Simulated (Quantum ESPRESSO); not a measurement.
```json
{"subject": "YCoC: which magnetic order is lowest", "lattice_ang": [[3.6271, 0.0, 0.0], [0.0, 3.6271, 0.0], [0.0, 0.0, 6.9147]], "atoms": [["Y", 0.0, 0.0, 0.75], ["Y", 0.0, 0.0, 0.25], ["Co", 0.5, 0.5, 0.0], ["Co", 0.5, 0.5, 0.5], ["C", 0.5, 0.0, 0.5], ["C", 0.0, 0.5, 0.0]], "method": "PBE; plane waves with GBRV 1.5 PBE potentials, no spin-orbit coupling (and 1 further level or step)", "program": "Quantum ESPRESSO 7.5", "settings_of_one_run": "GBRV 1.5 PBE, cutoff 544.23 eV, 8×8×4 k-mesh, 45 bands, fermi-dirac occupations, smearing width 0.1 eV, collinear spin, SCF threshold 1.20e-8, diagonalization cg, mesh matched on, starting moments 0 0 2 2 0 0 μB", "cost": "3 runs, 19 min in all on 2 MPI ranks of Arm Neoverse V2, shared host (the runs of this entry)", "notes": "The run is spin-polarised, with a total moment of 0.64 μB a cell (absolute 0.87). Only these 3 starts were compared; other wavevectors, canted and longer-period orders were not.", "results": {"lowest_state_found": "ferromagnetic (from ferro ++)", "largest_site_moment": "0.334 μB", "state_without_moments": "1.69 meV a seeded atom higher"}}
```

[Logs and program files are shortened in this print: banners, set-up blocks, solver, clock and traceback lines can be left out without a mark of their own.]

[Logs are printed without paths, hosts, clocks, repeated set-up lines and the standing remarks that a program may print on its own settings, such as how far it seeks lower states.]

[Hosts, paths, dates, database ids (printed as entryN), source tags and the programs' standing remarks are cut or masked in the printed files.]

[Where a cell is said to come from a database of computed structures, the database is the Materials Project.]
